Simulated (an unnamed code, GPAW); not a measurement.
# BaHg2N2 (model structure): what the settings do to the optical spectrum

Settings are changed, step by step, from a base run on BaHg2N2 (model structure). The cell was made here by substitution or stacking, whether or not such a phase is known. It was built so: All Cd replaced by Hg and P replaced by N in the P-3m1 structure of BaCd2P2. The cell is first relaxed with the unnamed code.

Method: DFT, RPBE, plane-wave PAW (GPAW data sets), scalar-relativistic, RPA, optical limit, in GPAW 26.7.0.

**1. The structure**

Symmetry: P-3m1, No. 164, trigonal system. The conventional cell has a = 3.903 Å, b = 3.903 Å, c = 6.697 Å, α = 90.00°, β = 90.00°, γ = 120.00°. Hg has 4 N at 2.35 to 2.42 Å nearest. Nearest to Ba lie 6 N at 2.88 Å. N has 4 Hg at 2.35 to 2.42 Å and 3 Ba at 2.88 Å nearest. All Cd replaced by Hg and P replaced by N in the P-3m1 structure of BaCd2P2. Farther neighbours and most contacts between anions are not listed.

Coordinates:

```
Hg Ba N
1.0
     3.90251    0.00000    0.00000
    -1.95125    3.37967    0.00000
     0.00000    0.00000    6.69725
Hg Ba N
2 1 2
Direct
  0.33333 0.66667 0.63031
  0.66667 0.33333 0.36969
  0.00000 0.00000 0.00000
  0.33333 0.66667 0.26843
  0.66667 0.33333 0.73157
```

**2. Relaxation**

The structure was built or cut out here, so it is relaxed before any spectrum is computed.

This step: DFT, RPBE, plane-wave PAW, default files, scalar-relativistic, relaxation (unnamed code).

Contents of input.yaml:

```yaml
crystal:
  lattice:
    - [3.90250873, 0.0, 0.0]
    - [-1.95125437, 3.3796717, 0.0]
    - [0.0, 0.0, 6.6972471]
  atoms:
    - { symbol: Hg, position: [0.33333333, 0.66666667, 0.63031196] }
    - { symbol: Hg, position: [0.66666667, 0.33333333, 0.36968804] }
    - { symbol: Ba, position: [0.0, 0.0, 0.0] }
    - { symbol: "N", position: [0.33333333, 0.66666667, 0.26842855] }
    - { symbol: "N", position: [0.66666667, 0.33333333, 0.73157145] }
kpoints:
  mp_grid: { grid: [7, 7, 4] }
scf:
  occupations: { method: fermi_dirac, width: 0.05 }
hamiltonian:
  xc: rpbe
output:
  forces: true
  stress: true
relax:
  f_tol: 0.02
  max_steps: 50
  cell: {}
```

The run is started by

```bash
$ dft run input.yaml --threads 1 --pin off --max-ram 4096MiB --backend cpu --events-out ev --progress --plain --runs-dir out
```

Numbers of over 12 decimals in the logs are rounded to 6 here.

The program printed:

```text
Engine: dft, aarch64-unknown-linux-gnu
Pseudopotentials: kind: paw
Pseudopotential: Hg, paw, valence charge 20, recommended cutoff 420 eV (normal), Hg.paw
Pseudopotential: Ba, paw, valence charge 10, recommended cutoff 420 eV (normal), Ba.paw
Pseudopotential: N, paw, valence charge 5, recommended cutoff 420 eV (normal), N.paw
Functional definition: RPBE
  parameter kappa = 0.804
[...]
- [4.028505, 2.979952604202677e-9, 6.858466075341498e-18]
    - [-2.014252, 3.488787, -2.5596143789573032e-17]
    - [1.1770080563355964e-17, -4.392653841167777e-17, 7.117113]
  atoms:
    - { symbol: Hg, position: [0.333333, 0.666667, 0.646003] }
    - { symbol: Hg, position: [0.666667, 0.333333, 0.353997] }
    - { symbol: Ba, position: [0, 0, -8.029631720663409e-19] }
    - { symbol: N, position: [0.333333, 0.666667, 0.246058] }
    - { symbol: N, position: [0.666667, 0.333333, 0.753942] }
[key lines of the parts left out:]
SCF converged after 6 iterations
Free energy (F): -34383.874118 eV
Fermi energy:    11.315373 eV
P = ⅓ Tr σ = 0.0026 GPa (0.026 kbar)
```

Elapsed: 47 s, on 1 thread of Arm Neoverse V2, shared host; peak memory 0.41 GiB.

Step by step:

```
step  energy less that of the first step (eV)  largest force component (eV/Å)  pressure (GPa)  volume (Å³)
   1                                   0.0000                          1.1620           13.02        88.33
   2                                  -0.5448                          0.3208           -0.60       100.92
   3                                  -0.5762                          0.1444            0.02        99.69
   4                                  -0.5826                          0.1253           -1.01       100.99
   5                                  -0.5909                          0.0431           -0.13        99.70
   6                                  -0.5920                          0.0200           -0.01        99.56
   7                                  -0.5922                          0.0004            0.00        99.57
  8*                                  -0.6151                          0.0017            0.29        99.57
   9                                  -0.6152                          0.0011            0.02        99.99
  10                                  -0.6151                          0.0003            0.00       100.03
 11*                                  -0.6157                          0.0002            0.00       100.03
```

Relaxation steps marked * repeat the geometry before them on a plane-wave basis chosen anew for their cell, so energy and pressure can jump there.

Forces are held to the 12 operations that the run works with; a distortion that breaks them can't arise in this run.

```
conventional cell, symmetrised  before  after   change
                         a (Å)   3.903  4.029   +3.2 %
                         b (Å)   3.903  4.029   +3.2 %
                         c (Å)   6.697  7.117   +6.3 %
              volume (Å³/atom)   17.67  20.01  +13.2 %
```

The atoms that moved most (Å, as changes of fractional coordinates times the final cell):

```
atom     dx     dy      dz  length
  N4  0.000  0.000  -0.159   0.159
  N5  0.000  0.000   0.159   0.159
 Hg1  0.000  0.000   0.112   0.112
 Hg2  0.000  0.000  -0.112   0.112
```

Final coordinates:

```cif
data_structure
_symmetry_space_group_name_H-M 'P 1'
_symmetry_Int_Tables_number 1
_cell_length_a 4.0285
_cell_length_b 4.0285
_cell_length_c 7.1171
_cell_angle_alpha 90.000
_cell_angle_beta 90.000
_cell_angle_gamma 120.000
_cell_volume 100.03
loop_
_atom_site_label
_atom_site_type_symbol
_atom_site_fract_x
_atom_site_fract_y
_atom_site_fract_z
_atom_site_occupancy
Hg1 Hg 0.33333 0.66667 0.64600 1
Hg2 Hg 0.66667 0.33333 0.35400 1
Ba3 Ba 0.00000 0.00000 0.00000 1
N4 N 0.33333 0.66667 0.24606 1
N5 N 0.66667 0.33333 0.75394 1
```

The relaxation ends with a largest force component of 2.0e-4 eV/Å and a pressure of 0.00 GPa.

**3. Ground state**

The self-consistent density comes first; it also tells whether there is a gap, which decides the occupations and the need for a Drude term.

This step: DFT, RPBE, plane-wave PAW (GPAW data sets), scalar-relativistic, ground state (GPAW 26.7.0).

Contents of gs.py:

```python
from ase import Atoms
from ase.dft.bandgap import bandgap
from gpaw import GPAW, PW, FermiDirac

atoms = Atoms(['Hg', 'Hg', 'Ba', 'N', 'N'],
              cell=[[4.02850461, 0.00000000, 0.00000000],
                    [-2.01425231, 3.48878733, 0.00000000],
                    [0.00000000, 0.00000000, 7.11711342]],
              scaled_positions=[[0.33333333, 0.66666667, 0.64600289],
                                [0.66666667, 0.33333333, 0.35399711],
                                [0.00000000, 1.00000000, 1.00000000],
                                [0.33333333, 0.66666667, 0.24605802],
                                [0.66666667, 0.33333333, 0.75394198]],
              pbc=[True, True, True])
atoms.calc = GPAW(mode=PW(400), xc='RPBE', kpts={'size': (7, 7, 3), 'gamma': True},
                  occupations=FermiDirac(0.05), maxiter=150, txt='gs.txt')
print('energy (eV)', atoms.get_potential_energy())
print('Fermi level (eV)', atoms.calc.get_fermi_level())
print('valence electrons', atoms.calc.get_number_of_electrons())
print('gap (eV)', bandgap(atoms.calc, output=None)[0])
print('direct gap (eV)', bandgap(atoms.calc, direct=True, output=None)[0])
atoms.calc.write('gs.gpw')
```

The run is started by

```bash
$ OMP_NUM_THREADS=1 python gs.py
```

The program printed:

```text
__  _  _
 | _ |_)|_||  |
 |__||  | ||/\| - 26.7.0

Versions:
  Python: 3.12.14
  ASE:    3.29.0
  Numpy:  2.5.5
  Scipy:  1.18.1
  Libxc:  7.0.0

Input parameters:
  mode=PW(ecut=400.0),
  kpts=MonkhorstPack(size=(7, 7, 3), gamma=True),
  maxiter=150,
  occupations=Occupations(name='fermi-dirac', width=0.05, fixmagmom=False),
  xc=XC(name='RPBE')

Diagonalizing LCAO Hamiltonian
Converting LCAO to pw mode

         Ba

[...]
|          0 |       -55.706 |     2.000 |
|        ... |               |           |
|         19 |         0.979 |     2.000 |
|         20 |         1.383 |     2.000 |
[...]
|         34 |        15.630 |     0.000 |
|        ... |               |           |
|         36 |        15.780 |     0.000 |

No gap
No difference between direct/indirect transitions

--- standard output ---
energy (eV) -12.747461
Fermi level (eV) 7.095155
valence electrons 56.0
gap (eV) 0.0
direct gap (eV) 0.0
[key lines of the parts left out:]
Converged in 11 steps
Free energy:     -12.749707
dipole moment: (-12.194376, -21.121279, -43.087333)  # |e|*Ang
```

Read-outs, printed or worked out from the files:

| Quantity | Value |
| --- | --- |
| energy | -12.75 eV |
| Fermi energy | 7.095 eV |
| electrons | 56 |

There are states at the Fermi level within the smearing, so the occupations stay smeared and the carriers get a Drude term.

**4. Bands for the response**

The response needs many more empty bands than the density does.

This step: DFT, RPBE, plane-wave PAW (GPAW data sets), scalar-relativistic, bands at fixed density (GPAW 26.7.0).

Contents of nscf.py:

```python
from ase.dft.bandgap import bandgap
from gpaw import GPAW, FermiDirac

calc = GPAW('gs.gpw').fixed_density(kpts={'size': (12, 12, 6), 'gamma': True}, nbands=58, convergence={'bands': 52},
                                    occupations=FermiDirac(0.05), txt='nscf.txt')
print('gap (eV)', bandgap(calc, output=None)[0])
print('direct gap (eV)', bandgap(calc, direct=True, output=None)[0])
calc.write('full.gpw', mode='all')
```

The run is started by

```bash
$ OMP_NUM_THREADS=1 python nscf.py
```

The program printed:

```text
Diagonalizing LCAO Hamiltonian
Converting LCAO to pw mode
convergence criteria:
- Maximum integral of absolute [eigenst]ate change: 4e-08 eV^2 / valence electron
maximum number of iterations: 150

SCF iterations
|iter     |      energy | eigst |  dens |
|iter:   1||             | +2.66 |       |
|iter:   2||             | +1.58 |       |
|iter:   3||             | +0.47 |       |
[...]
|iter:  10||             | -6.39 |       |
|iter:  11||             | -7.13 |       |
|iter:  12||             | -7.77c|       |
SCF steps: 12
  __  _  _
 | _ |_)|_||  |
 |__||  | ||/\| - 26.7.0

Versions:
  Python: 3.12.14
  ASE:    3.29.0
  Numpy:  2.5.5
  Scipy:  1.18.1
  Libxc:  7.0.0

Input parameters:
  mode=PW(ecut=400.0),
  convergence={'bands': 52},
  gpts=array([20, 20, 35]),
  kpts=MonkhorstPack(size=(12, 12, 6), gamma=True),
  maxiter=150,
  nbands=58,
  occupations=Occupations(name='fermi-dirac', width=0.05, fixmagmom=False),
  parallel={},
  xc=XC(name='RPBE')

--- standard output ---
gap (eV) 0.0
direct gap (eV) 0.0
```

**5. Dielectric function, RPA**

Local fields let the induced charge screen the field inside the cell, which as a rule lowers ε, most along directions where the density is uneven.

This step: DFT, RPBE, plane-wave PAW (GPAW data sets), scalar-relativistic, RPA, optical limit (GPAW 26.7.0).

Contents of df.py:

```python
from gpaw.response.df import DielectricFunction

df = DielectricFunction('full.gpw', frequencies={'type': 'nonlinear', 'domega0': 0.03, 'omega2': 8},
                        ecut=50,
                        eta=0.05,
                        nbands=52,
                        rate=0.1,
                        txt='df.txt')
for direction in ['x', 'z']:
    df.get_dielectric_function(xc='RPA', direction=direction, filename=f'df_{direction}.csv')
```

The run is started by

```bash
$ OMP_NUM_THREADS=1 python df.py
```

The program printed:

```text
Using integrator: PointIntegrator
NonLinearFrequencyDescriptor(from 0.000 to 82.780 eV, 523 points)
Nonperiodic BCs:  [False False False]
Using integrator: PointIntegrator
NonLinearFrequencyDescriptor(from 0.000 to 82.780 eV, 523 points)
Nonperiodic BCs:  [False False False]
Using integrator: PointIntegrator

Calculating chi0 body with:
    Ground state adapter containing:
    Number of spins: 1
    Number of kpoints: 864
    Number of irreducible kpoints: 242
    Number of completely occupied states: 24
    Number of partially occupied states: 29

[...]
Integral kind: spectral function wings

Calculating drude chi0 with:
    Number of frequency points:523
    Plasma frequency decay rate: 0.1 eV

    Ground state adapter containing:
    Number of spins: 1
    Number of kpoints: 864
    Number of irreducible kpoints: 242
    Number of completely occupied states: 24
    Number of partially occupied states: 29

Symmetries of q_c:
    Direct symmetries (Uq -> q): 4
    Indirect symmetries (TUq -> q): 0
In total 4 allowed symmetries.

242 groups of equivalent kpoints. 71.990741% reduction.

Integral kind: intraband
Plasma frequency:
[[0.5 +0.j   0.  -0.08j 0.  -0.01j]
 [0.  -0.08j 0.49-0.j   0.01+0.j  ]
 [0.  -0.01j 0.01+0.j   0.44+0.j  ]]
```

The Im ε has structure finer than the step of the table below, so its rows give means over 0.5 eV, whole bins alone (the curve runs from 0.305 to 15.9 eV). Peaks (eV: height): E ∥ x 0.52: 18.2, 0.75: 17.9, 0.88: 19.1, 1.18: 13.8, 1.73: 15.9, 2.59: 9.84; E ∥ z 0.59: 14.4, 1.35: 10.7, 1.88: 14.1, 3.02: 8.45, 5.32: 7.48, 6.87: 6.19.

Sum at mesh points, not converged in k. Table of Im ε by photon energy; means over each step:

```
photon energy (eV)  E ∥ x  E ∥ z
               1.0   14.3   7.54
               1.5   11.4   8.65
               2.0   9.66   9.84
               2.5   8.18   6.63
               3.0   7.49   6.51
               3.5   7.16   5.35
               4.0   7.96   5.34
               4.5   6.91   4.33
               5.0   5.94   6.04
               5.5   4.92   5.73
               6.0   4.42   5.15
               6.5   4.03   5.18
               7.0   3.70   5.58
               7.5   3.71   4.77
               8.0   3.61   3.27
               8.5   2.90   2.76
               9.0   2.48   2.91
               9.5   2.33   2.67
              10.0   1.60   2.14
              10.5   1.82   1.94
              11.0   1.87   1.68
              11.5   1.40   1.72
              12.0   1.14   1.65
              12.5   1.06   1.31
              13.0  0.931   1.10
              13.5  0.914  0.947
              14.0  0.837   1.02
              14.5  0.849  0.917
              15.0  0.828  0.932
              15.5  0.870  0.987
```

**6. Carrier damping, 0.01 eV**

The carriers' scattering rate is a typed number in the Drude term.

Changes to df.py since step 5:

```diff
@@ -6,5 +6,5 @@
                         nbands=52,
-                        rate=0.1,
+                        rate=0.01,
                         txt='df.txt')
-for direction in ['x', 'z']:
+for direction in ['x']:
     df.get_dielectric_function(xc='RPA', direction=direction, filename=f'df_{direction}.csv')
```

The run is started by

```bash
$ OMP_NUM_THREADS=1 python df.py
```

The program printed:

```text
Using integrator: PointIntegrator
NonLinearFrequencyDescriptor(from 0.000 to 82.780 eV, 523 points)
Nonperiodic BCs:  [False False False]
Using integrator: PointIntegrator
NonLinearFrequencyDescriptor(from 0.000 to 82.780 eV, 523 points)
Nonperiodic BCs:  [False False False]
Using integrator: PointIntegrator

Calculating chi0 body with:
    Ground state adapter containing:
    Number of spins: 1
    Number of kpoints: 864
    Number of irreducible kpoints: 242
    Number of completely occupied states: 24
    Number of partially occupied states: 29

[...]
Integral kind: spectral function wings

Calculating drude chi0 with:
    Number of frequency points:523
    Plasma frequency decay rate: 0.01 eV

    Ground state adapter containing:
    Number of spins: 1
    Number of kpoints: 864
    Number of irreducible kpoints: 242
    Number of completely occupied states: 24
    Number of partially occupied states: 29

Symmetries of q_c:
    Direct symmetries (Uq -> q): 4
    Indirect symmetries (TUq -> q): 0
In total 4 allowed symmetries.

242 groups of equivalent kpoints. 71.990741% reduction.

Integral kind: intraband
Plasma frequency:
[[0.5 +0.j   0.  -0.08j 0.  -0.01j]
 [0.  -0.08j 0.49-0.j   0.01+0.j  ]
 [0.  -0.01j 0.01+0.j   0.44+0.j  ]]
```

The Im ε has structure finer than the step of the table below, so its rows give means over 0.5 eV, whole bins alone (the curve runs from 0.305 to 15.9 eV). Peaks (eV: height): base run 0.52: 18.2, 0.75: 17.9, 0.88: 19.1, 1.18: 13.8, 1.73: 15.9, 2.59: 9.84; carrier damping, 0.01 eV 0.52: 17.9, 0.75: 17.8, 0.88: 19.0, 1.18: 13.7, 1.73: 15.9, 2.59: 9.84.

The runs together. The Im ε by photon energy; means over each step:

```
photon energy (eV)  base run  carrier damping, 0.01 eV
               1.0      14.3                      14.3
               1.5      11.4                      11.4
               2.0      9.66                      9.66
               2.5      8.18                      8.18
               3.0      7.49                      7.49
               3.5      7.16                      7.16
               4.0      7.96                      7.96
               4.5      6.91                      6.91
               5.0      5.94                      5.93
               5.5      4.92                      4.92
               6.0      4.42                      4.42
               6.5      4.03                      4.03
               7.0      3.70                      3.70
               7.5      3.71                      3.71
               8.0      3.61                      3.61
               8.5      2.90                      2.90
               9.0      2.48                      2.48
               9.5      2.33                      2.33
              10.0      1.60                      1.60
              10.5      1.82                      1.82
              11.0      1.87                      1.87
              11.5      1.40                      1.40
              12.0      1.14                      1.14
              12.5      1.06                      1.06
              13.0     0.931                     0.931
              13.5     0.914                     0.914
              14.0     0.837                     0.837
              14.5     0.849                     0.849
              15.0     0.828                     0.828
              15.5     0.870                     0.870
```

(Continued in part 2 of 2.)

[Machine, clock and banner lines and Python warnings are left out of the logs.]

[Logs are printed without paths, hosts, clocks, repeated set-up lines and the standing remarks that a program may print on its own settings, such as how far it seeks lower states.]

[Hosts, paths, dates, database ids (printed as entryN), source tags and the programs' standing remarks are cut or masked in the printed files.]
